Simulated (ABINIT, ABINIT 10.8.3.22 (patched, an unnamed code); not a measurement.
# Quasiparticle gap of CsBr (Pm-3m) in ABINIT

How does a plane-wave GW calculation on CsBr (Pm-3m) run from the first input to the gap?

Main program and level: ABINIT 10.8.3.22 (patched build); PBE and many-body steps on it, plane waves.

The database entry behind the starting cell differs from later determinations by our own check (0.1 to 0.3 % short, probably kX units), so it need not match the best structure at ambient conditions.

### Step 1. Starting point

The structure is cubic, space group Pm-3m (No. 221). The conventional cell has a = 4.286 Å, b = 4.286 Å, c = 4.286 Å, α = 90.00°, β = 90.00°, γ = 90.00°. Nearest to Cs lie 8 Br at 3.71 Å. Nearest to Br lie 8 Cs at 3.71 Å. Farther neighbours and most contacts between anions are not listed.

The cell and positions come from the Crystallography Open Database and are kept as given unless a step says otherwise. Spin-orbit coupling is left out unless a step names it.

### Step 2. Ground state

This step: ABINIT 10.8.3.22 (patched build); DFT, PBE, plane waves, norm-conserving pseudopotentials.

The ground-state density comes first.

The input, run.abi:

```
acell 3*1.0 Angstrom
rprim 
  4.286000000000 0.000000000000 0.000000000000
  0.000000000000 4.286000000000 0.000000000000
  0.000000000000 0.000000000000 4.286000000000
ntypat 2
znucl 55 35
natom 2
typat 1 2
xred 
  0.000000000000 0.000000000000 0.000000000000
  0.500000000000 0.500000000000 0.500000000000
pp_dirpath "pseudos"
pseudos "Cs.upf, Br.upf"
ecut 19
ngkpt 6 6 6
nshiftk 1
shiftk 0 0 0
kptopt 1
chksymbreak 0
nband 13
occopt 1
tolvrs 1e-10
nstep 60
prtwf 0
optforces 0
optstress 0
indata_prefix "in"
outdata_prefix "out"
tmpdata_prefix "tmp"
```

The run is started by

```bash
abinit run.abi > log
```

Numbers of over 12 decimals in the logs are rounded to 6 here.

The program printed:

```text
.Version 10.8.3.22 of ABINIT. v10.8.2 released Aug 2026.

 Symmetries : space group Pm -3 m (#221); Bravais cP (primitive cubic)
================================================================================
 Values of the parameters that define the memory need of the present run
     intxc =       0    ionmov =       0      iscf =       7    lmnmax =       8
     lnmax =       8     mgfft =      32  mpssoang =       4    mqgrid =    3001
     natom =       2  nloc_mem =       1    nspden =       1   nspinor =       1
    nsppol =       1      nsym =      48    n1xccc =    2501    ntypat =       2
    occopt =       1   xclevel =       2
-    mband =          13        mffmem =           1         mkmem =          20
       mpw =        2120          nfft =       32768          nkpt =          20
================================================================================
  Rough estimation (10% accuracy) of disk space for files :
================================================================================

--------------------------------------------------------------------------------
------------- Echo of variables that govern the present computation ------------
--------------------------------------------------------------------------------
 -outvars: echo values of preprocessed input variables --------
            acell      1.8897261259E+00  1.8897261259E+00  1.8897261259E+00 Bohr

      chksymbreak           0
             ecut      1.90000000E+01 Hartree
-          fftalg         112

              ixc     -101130
              kpt      0.00000000E+00  0.00000000E+00  0.00000000E+00
                       1.66666667E-01  0.00000000E+00  0.00000000E+00
                       3.33333333E-01  0.00000000E+00  0.00000000E+00
                       5.00000000E-01  0.00000000E+00  0.00000000E+00
                       1.66666667E-01  1.66666667E-01  0.00000000E+00
                       3.33333333E-01  1.66666667E-01  0.00000000E+00
                       5.00000000E-01  1.66666667E-01  0.00000000E+00
                       3.33333333E-01  3.33333333E-01  0.00000000E+00
                       5.00000000E-01  3.33333333E-01  0.00000000E+00
   [... 9 further rows ...]
                       5.00000000E-01  5.00000000E-01  3.33333333E-01
                       5.00000000E-01  5.00000000E-01  5.00000000E-01
         kptrlatt        6    0    0      0    6    0      0    0    6
          kptrlen      4.85961971E+01
P           mkmem          20
            natom           2
            nband          13
            ngfft          32      32      32
             nkpt          20
            nstep          60
             nsym          48
           ntypat           2
              occ      2.000000  2.000000  2.000000  2.000000  2.000000  2.000000
                       2.000000  2.000000  0.000000  0.000000  0.000000  0.000000
                       0.000000
        optforces           0
        optstress           0
            prtwf           0
            rprim      4.2860000000E+00  0.0000000000E+00  0.0000000000E+00
[...]
spgroup         221

           tolvrs      1.00000000E-10

             xred      0.0000000000E+00  0.0000000000E+00  0.0000000000E+00
[...]
znucl       55.00000   35.00000

================================================================================

 chkinp: Checking input parameters for consistency.

================================================================================
== DATASET  1 ==================================================================
-   mpi_nproc: 1, omp_nthreads: -1 (-1 if OMP is not activated)

--- !DatasetInfo
iteration_state: {dtset: 1, }
dimensions: {natom: 2, nkpt: 20, mband: 13, nsppol: 1, nspinor: 1, nspden: 1, mpw: 2120, }
cutoff_energies: {ecut:  19.0, pawecutdg:  -1.0, }
electrons: {nelect:   1.60000000E+01, charge:   0.00000000E+00, occopt:   1.00000000E+00, tsmear:   1.00000000E-02, }

 Real(R)+Recip(G) space primitive vectors, cartesian coordinates (Bohr,Bohr^-1):
 R(1)=  8.0993662  0.0000000  0.0000000  G(1)=  0.1234665  0.0000000  0.0000000
 R(2)=  0.0000000  8.0993662  0.0000000  G(2)=  0.0000000  0.1234665  0.0000000
 R(3)=  0.0000000  0.0000000  8.0993662  G(3)=  0.0000000  0.0000000  0.1234665
 Unit cell volume ucvol=  5.3131625E+02 bohr^3
 Angles (23,13,12)=  9.00000000E+01  9.00000000E+01  9.00000000E+01 degrees

 getcut: wavevector=  0.0000  0.0000  0.0000  ngfft=  32  32  32
         ecut(hartree)=     19.000   => boxcut(ratio)=   2.01352

--- Pseudopotential description ------------------------------------------------
- Cs Generated using ONCVPSP code by D. R. Hamann
- 55.00000   9.00000  171031                  znucl, zion, pspdat
12 -101130 3 -1 2414                          pspcod,pspxc,lmax,lloc,mmax
     nproj     2     2     2     2
  pspatm : epsatm=   22.81663564
         --- l  ekb(1:nproj) -->
[...]
pspatm: atomic psp has been read  and splines computed

- Br Generated using ONCVPSP code by D. R. Hamann
- 35.00000   7.00000  171031                  znucl, zion, pspdat
12 -101130 2 -1 1098                          pspcod,pspxc,lmax,lloc,mmax
     nproj     2     2     2     0
  pspatm : epsatm=   11.64859065
         --- l  ekb(1:nproj) -->
[...]
2    2.589748    0.385882
 pspatm: atomic psp has been read  and splines computed

   5.51443621E+02                                ecore*ucvol(ha*bohr**3)
--------------------------------------------------------------------------------

_setup2: Arith. and geom. avg. npw (full set) are    2102.032    2102.007

================================================================================

--- !BeginCycle
iteration_state: {dtset: 1, }
solver: {iscf: 7, nstep: 60, nline: 4, wfoptalg: 0, }
tolerances: {tolvrs: 1.00E-10, }

     iter   Etot(hartree)      deltaE(h)  residm     vres2
 ETOT  1  -39.218000574492    -3.922E+01 3.173E-02 4.995E+01
 ETOT  2  -39.238769411973    -2.077E-02 1.849E-03 1.033E+00
 ETOT  3  -39.238977399909    -2.080E-04 2.454E-03 2.544E-01
 ETOT  4  -39.239014366651    -3.697E-05 2.180E-03 5.474E-03
 ETOT  5  -39.239015105609    -7.390E-07 1.723E-03 1.086E-04
 ETOT  6  -39.239015121803    -1.619E-08 6.649E-04 6.972E-06
 ETOT  7  -39.239015122625    -8.229E-10 2.507E-04 1.429E-07
 ETOT  8  -39.239015122660    -3.467E-11 8.718E-05 1.956E-09
 ETOT  9  -39.239015122662    -1.677E-12 3.300E-05 5.953E-11

 At SCF step    9       vres2   =  5.95E-11 < tolvrs=  1.00E-10 =>converged.

--- !ResultsGS
iteration_state: {dtset: 1, }
comment   : Summary of ground state results
lattice_vectors:
- [  8.0993662,   0.0000000,   0.0000000, ]
- [  0.0000000,   8.0993662,   0.0000000, ]
- [  0.0000000,   0.0000000,   8.0993662, ]
lattice_lengths: [   8.09937,    8.09937,    8.09937, ]
lattice_angles: [ 90.000,  90.000,  90.000, ] # degrees, (23, 13, 12)
lattice_volume:   5.3131625E+02
convergence: {deltae: -1.677E-12, res2:  5.953E-11, residm:  3.300E-05, diffor:  0.000E+00, }
etotal    :  -3.92390151E+01
entropy   :   0.00000000E+00
fermie    :   5.01902092E-02
cartesian_stress_tensor: null
pressure_GPa: null
xred      :
- [  0.0000E+00,   0.0000E+00,   0.0000E+00, Cs]
- [  5.0000E-01,   5.0000E-01,   5.0000E-01, Br]
cartesian_forces: null
force_length_stats: {min: null, max: null, mean: null, }

 Integrated electronic density in atomic spheres:
 ------------------------------------------------
 Atom  Sphere_radius  Integrated_density
    1        2.00000          4.53484597
    2        2.00000          4.27415450
================================================================================

 ----iterations are completed or convergence reached----

 Mean square residual over all n,k,spin=   35.821E-08; max=  33.003E-06
 reduced coordinates (array xred) for    2 atoms
       0.000000000000      0.000000000000      0.000000000000
       0.500000000000      0.500000000000      0.500000000000
 rms dE/dt=  0.0000E+00; max dE/dt=  0.0000E+00; dE/dt below (all hartree)
    1       0.000000000000      0.000000000000      0.000000000000
    2       0.000000000000      0.000000000000      0.000000000000

 cartesian coordinates (angstrom) at end:
    1      0.000000     0.000000     0.000000
    2      2.143000     2.143000     2.143000
 length scales=  1.889726125908  1.889726125908  1.889726125908 bohr
              =  1.000000000000  1.000000000000  1.000000000000 angstroms
 prteigrs : about to open file out_EIG
 Fermi (or HOMO) energy (hartree) =   0.05019   Average Vxc (hartree)=  -0.30060
 Eigenvalues (hartree) for nkpt=  20  k points:
 kpt#   1, nband= 13, wtk=  0.00463, kpt=  0.0000  0.0000  0.0000 (reduced coord)
  -0.67626   -0.40436   -0.18348   -0.18348   -0.18348    0.05019    0.05019    0.05019
   0.21655    0.23134    0.23134    0.38629    0.38629
 prteigrs : prtvol=0 or 1, do not print more k-points.

--- !EnergyTerms
iteration_state     : {dtset: 1, }
comment             : Components of total free energy in Hartree
kinetic             :  9.59035820555022E+00
hartree             :  4.41320230965593E+00
xc                  : -1.21208947219005E+01
Ewald energy        : -2.90079862032438E+01
psp_core            :  1.03788208320150E+00
local_psp           : -1.85936603533740E+01
non_local_psp       :  5.44208355744890E+00
total_energy        : -3.92390151226618E+01
total_energy_eV     : -1.06774799641464E+03
band_energy         : -3.11270047544554E+00

== END DATASET(S) ==============================================================
================================================================================

 -outvars: echo values of variables after computation  --------
           etotal     -3.9239015123E+01
            nband          13
             nkpt          20
          spgroup         221
 [... the other variables as echoed above ...]

 Calculation completed.
```

Run time: 22 s. Hardware: 1 MPI rank of Arm Neoverse N1, shared host; peak memory 0.07 GiB.

This step gave:

```
total energy               : -1067.7480 eV
gap                        : 4.527 eV
k of the valence top       : 0, 0, 0
k of the conduction bottom : 0, 0, 0
least direct gap           : 4.527 eV
```

The gap is direct, at Γ.

### Step 3. Bands along the symmetry lines

The cheap functional maps the bands first; the places of the edges decide which points the dearer methods must see.

The input, run.abi:

```
acell 3*1.0 Angstrom
rprim 
  4.286000000000 0.000000000000 0.000000000000
  0.000000000000 4.286000000000 0.000000000000
  0.000000000000 0.000000000000 4.286000000000
ntypat 2
znucl 55 35
natom 2
typat 1 2
xred 
  0.000000000000 0.000000000000 0.000000000000
  0.500000000000 0.500000000000 0.500000000000
pp_dirpath "pseudos"
pseudos "Cs.upf, Br.upf"
ecut 19
iscf -2
irdden 1
kptopt 0
nkpt 50
kpt 
  0.00000000 0.00000000 0.00000000
  0.00000000 0.06250000 0.00000000
  0.00000000 0.12500000 0.00000000
  0.00000000 0.18750000 0.00000000
  0.00000000 0.25000000 0.00000000
  0.00000000 0.31250000 0.00000000
  0.00000000 0.37500000 0.00000000
  0.00000000 0.43750000 0.00000000
  0.00000000 0.50000000 0.00000000
  0.06250000 0.50000000 0.00000000
  0.12500000 0.50000000 0.00000000
  0.18750000 0.50000000 0.00000000
  0.25000000 0.50000000 0.00000000
  0.31250000 0.50000000 0.00000000
  0.37500000 0.50000000 0.00000000
  0.43750000 0.50000000 0.00000000
  0.50000000 0.50000000 0.00000000
  0.43750000 0.43750000 0.00000000
  0.37500000 0.37500000 0.00000000
  0.31250000 0.31250000 0.00000000
  0.25000000 0.25000000 0.00000000
  0.18750000 0.18750000 0.00000000
  0.12500000 0.12500000 0.00000000
  0.06250000 0.06250000 0.00000000
  0.00000000 0.00000000 0.00000000
  0.06250000 0.06250000 0.06250000
  0.12500000 0.12500000 0.12500000
  0.18750000 0.18750000 0.18750000
  0.25000000 0.25000000 0.25000000
  0.31250000 0.31250000 0.31250000
  0.37500000 0.37500000 0.37500000
  0.43750000 0.43750000 0.43750000
  0.50000000 0.50000000 0.50000000
  0.43750000 0.50000000 0.43750000
  0.37500000 0.50000000 0.37500000
  0.31250000 0.50000000 0.31250000
  0.25000000 0.50000000 0.25000000
  0.18750000 0.50000000 0.18750000
  0.12500000 0.50000000 0.12500000
  0.06250000 0.50000000 0.06250000
  0.00000000 0.50000000 0.00000000
  0.50000000 0.50000000 0.50000000
  0.50000000 0.50000000 0.43750000
  0.50000000 0.50000000 0.37500000
  0.50000000 0.50000000 0.31250000
  0.50000000 0.50000000 0.25000000
  0.50000000 0.50000000 0.18750000
  0.50000000 0.50000000 0.12500000
  0.50000000 0.50000000 0.06250000
  0.50000000 0.50000000 0.00000000
istwfk *1
nband 15
nbdbuf 2
tolwfr 1e-08
nstep 40
prtwf 0
prtvol 0
indata_prefix "in"
outdata_prefix "out"
tmpdata_prefix "tmp"
```

The run is started by

```bash
abinit run.abi > log
```

The program printed:

```text
.Version 10.8.3.22 of ABINIT. v10.8.2 released Aug 2026.

 Symmetries : space group Pm -3 m (#221); Bravais cP (primitive cubic)
[... echo of the input left out ...]
== DATASET  1 ==================================================================
-   mpi_nproc: 1, omp_nthreads: -1 (-1 if OMP is not activated)

--- !DatasetInfo
iteration_state: {dtset: 1, }
dimensions: {natom: 2, nkpt: 50, mband: 15, nsppol: 1, nspinor: 1, nspden: 1, mpw: 2176, }
cutoff_energies: {ecut:  19.0, pawecutdg:  -1.0, }
electrons: {nelect:   1.60000000E+01, charge:   0.00000000E+00, occopt:   1.00000000E+00, tsmear:   1.00000000E-02, }

 Real(R)+Recip(G) space primitive vectors, cartesian coordinates (Bohr,Bohr^-1):
 R(1)=  8.0993662  0.0000000  0.0000000  G(1)=  0.1234665  0.0000000  0.0000000
 R(2)=  0.0000000  8.0993662  0.0000000  G(2)=  0.0000000  0.1234665  0.0000000
 R(3)=  0.0000000  0.0000000  8.0993662  G(3)=  0.0000000  0.0000000  0.1234665
 Unit cell volume ucvol=  5.3131625E+02 bohr^3
 Angles (23,13,12)=  9.00000000E+01  9.00000000E+01  9.00000000E+01 degrees

 getcut: wavevector=  0.0000  0.0000  0.0000  ngfft=  32  32  32
         ecut(hartree)=     19.000   => boxcut(ratio)=   2.01352

--- Pseudopotential description ------------------------------------------------
- Cs Generated using ONCVPSP code by D. R. Hamann
- 55.00000   9.00000  171031                  znucl, zion, pspdat
12 -101130 3 -1 2414                          pspcod,pspxc,lmax,lloc,mmax
     nproj     2     2     2     2
  pspatm : epsatm=   22.81663564
         --- l  ekb(1:nproj) -->
             0    6.176104    0.756334
             1    6.263084    0.786397
             2    3.737592    0.906929
[...]
pspatm: atomic psp has been read  and splines computed

- Br Generated using ONCVPSP code by D. R. Hamann
- 35.00000   7.00000  171031                  znucl, zion, pspdat
12 -101130 2 -1 1098                          pspcod,pspxc,lmax,lloc,mmax
     nproj     2     2     2     0
  pspatm : epsatm=   11.64859065
         --- l  ekb(1:nproj) -->
[...]
pspatm: atomic psp has been read  and splines computed

--------------------------------------------------------------------------------

================================================================================
 prteigrs : about to open file out_EIG
 Non-SCF case, kpt    1 (  0.00000  0.00000  0.00000), residuals and eigenvalues=
  9.17E-09  6.53E-09  3.83E-09  5.51E-09  7.50E-09  3.40E-09  7.92E-09  7.44E-09
  7.36E-09  4.75E-09  6.63E-09  5.88E-09  7.30E-09  1.58E-08  6.58E-07
 -6.7626E-01 -4.0436E-01 -1.8348E-01 -1.8348E-01 -1.8348E-01  5.0190E-02
  5.0190E-02  5.0190E-02  2.1655E-01  2.3134E-01  2.3134E-01  3.8629E-01
[...]
Non-SCF case, kpt    2 (  0.00000  0.06250  0.00000), residuals and eigenvalues=
  5.90E-09  7.93E-09  9.14E-09  7.10E-09  7.95E-09  8.62E-09  2.59E-09  6.00E-09
[...]
5.92E-09  4.52E-09  7.33E-09  4.57E-09  7.58E-09  5.66E-09  3.73E-09  5.25E-09
  3.30E-09  4.50E-09  8.26E-09  6.19E-09  4.89E-09  7.94E-09  4.68E-07
[...]
Non-SCF case, kpt   49 (  0.50000  0.50000  0.06250), residuals and eigenvalues=
[...]
Non-SCF case, kpt   50 (  0.50000  0.50000  0.00000), residuals and eigenvalues=
[...]
-6.7259E-01 -4.0061E-01 -2.0515E-01 -2.0515E-01 -1.7714E-01  2.9133E-02
  2.9133E-02  5.0045E-02  2.4425E-01  2.5289E-01  3.1652E-01  3.1652E-01
[...]
--- !ResultsGS
iteration_state: {dtset: 1, }
comment   : Summary of ground state results
lattice_vectors:
- [  8.0993662,   0.0000000,   0.0000000, ]
- [  0.0000000,   8.0993662,   0.0000000, ]
- [  0.0000000,   0.0000000,   8.0993662, ]
lattice_lengths: [   8.09937,    8.09937,    8.09937, ]
lattice_angles: [ 90.000,  90.000,  90.000, ] # degrees, (23, 13, 12)
lattice_volume:   5.3131625E+02
convergence: {deltae:  0.000E+00, res2:  0.000E+00, residm:  9.983E-09, diffor:  0.000E+00, }
etotal    :  -3.92390151E+01
entropy   :   0.00000000E+00
fermie    :   5.01902092E-02
cartesian_stress_tensor: null
pressure_GPa: null
xred      :
- [  0.0000E+00,   0.0000E+00,   0.0000E+00, Cs]
- [  5.0000E-01,   5.0000E-01,   5.0000E-01, Br]
cartesian_forces: null
force_length_stats: {min: null, max: null, mean: null, }

 Integrated electronic density in atomic spheres:
 ------------------------------------------------
 Atom  Sphere_radius  Integrated_density
[...]
================================================================================

 ----iterations are completed or convergence reached----

 Mean square residual over all n,k,spin=   66.837E-10; max=  99.833E-10
 reduced coordinates (array xred) for    2 atoms
       0.000000000000      0.000000000000      0.000000000000
       0.500000000000      0.500000000000      0.500000000000

 cartesian coordinates (angstrom) at end:
    1      0.000000     0.000000     0.000000
    2      2.143000     2.143000     2.143000
 length scales=  1.889726125908  1.889726125908  1.889726125908 bohr
              =  1.000000000000  1.000000000000  1.000000000000 angstroms
 prteigrs : about to open file out_EIG
 Eigenvalues (hartree) for nkpt=  50  k points:
 kpt#   1, nband= 15, wtk=  1.00000, kpt=  0.0000  0.0000  0.0000 (reduced coord)
[...]
kpt#   2, nband= 15, wtk=  1.00000, kpt=  0.0000  0.0625  0.0000 (reduced coord)
[...]
kpt#   3, nband= 15, wtk=  1.00000, kpt=  0.0000  0.1250  0.0000 (reduced coord)
[...]
kpt#  49, nband= 15, wtk=  1.00000, kpt=  0.5000  0.5000  0.0625 (reduced coord)
  -0.67253   -0.40051   -0.20490   -0.20490   -0.17802    0.02827    0.02827    0.04791
   0.24782    0.25680    0.31729    0.31729    0.45469    0.45474    0.46237
 kpt#  50, nband= 15, wtk=  1.00000, kpt=  0.5000  0.5000  0.0000 (reduced coord)
  -0.67259   -0.40061   -0.20515   -0.20515   -0.17714    0.02913    0.02913    0.05005
   0.24425    0.25289    0.31652    0.31652    0.45661    0.45661    0.46181

== END DATASET(S) ==============================================================
================================================================================

 -outvars: echo values of variables after computation  --------
            nband          15
             nkpt          50
          spgroup         221
 [... the other variables as echoed above ...]

 Calculation completed.
```

It took 38 s on 1 MPI rank; peak memory 0.08 GiB.

This step gave:

* gap: 4.527 eV
* k of the valence top: 0, 0, 0
* k of the conduction bottom: 0, 0, 0
* least direct gap: 4.527 eV

The gap is 4.527 eV, as in the run before at this level.

Electronic bands along the path, in eV, zero at the top of the highest filled band; v1 is the highest filled band, c1 the lowest empty one:

| point | v4 | v3 | v2 | v1 | c1 | c2 | c3 | c4 |
| --- | --- | --- | --- | --- | --- | --- | --- | --- |
| Γ | -6.36 | 0.00 | 0.00 | 0.00 | 4.53 | 4.93 | 4.93 | 9.15 |
| halfway | -6.31 | -0.75 | -0.10 | -0.10 | 5.31 | 5.83 | 6.18 | 8.89 |
| X | -6.25 | -1.32 | -0.21 | -0.21 | 5.94 | 7.32 | 7.78 | 8.19 |
| halfway | -6.22 | -0.93 | -0.42 | -0.11 | 5.86 | 6.31 | 7.92 | 7.94 |
| M | -6.19 | -0.57 | -0.57 | 0.00 | 5.28 | 5.52 | 7.25 | 7.25 |
| halfway | -6.26 | -0.78 | -0.34 | -0.10 | 5.78 | 6.14 | 6.97 | 7.98 |
| Γ | -6.36 | 0.00 | 0.00 | 0.00 | 4.53 | 4.93 | 4.93 | 9.15 |
| halfway | -6.53 | -0.54 | -0.54 | -0.54 | 6.94 | 7.04 | 7.04 | 7.55 |
| R | -6.76 | -1.17 | -1.17 | -1.17 | 8.34 | 8.34 | 8.34 | 9.17 |
| halfway | -6.52 | -0.88 | -0.73 | -0.32 | 6.57 | 6.80 | 7.13 | 8.05 |
| X | -6.25 | -1.32 | -0.21 | -0.21 | 5.94 | 7.32 | 7.78 | 8.19 |
| jump to R | -6.76 | -1.17 | -1.17 | -1.17 | 8.34 | 8.34 | 8.34 | 9.17 |
| halfway | -6.49 | -0.88 | -0.88 | -0.66 | 6.72 | 6.88 | 7.59 | 7.59 |
| M | -6.19 | -0.57 | -0.57 | 0.00 | 5.28 | 5.52 | 7.25 | 7.25 |

(Part 1 of 2 ends here.)

[Paths, hosts, dates, memory and timing lines, banners, echoed tables and standing remarks are left out of the program output.]

[Logs are printed without paths, hosts, clocks, repeated set-up lines and the standing remarks that a program may print on its own settings, such as how far it seeks lower states.]

[Runs of the session that timed out or met a known fault of the program may be left out.]

[Hosts, paths, dates, database ids (printed as entryN), source tags and the programs' standing remarks are cut or masked in the printed files.]

[G0W0 gaps are taken among the corrected bands and points alone; a level outside them can change the order at an edge.]

[Where the unnamed code stands beside ABINIT at settings called matched, ABINIT's density can come from a denser mesh and the files from another edition; pairs whose starting gaps differed by over 0.03 eV were left out, so agreement reads better than it is.]
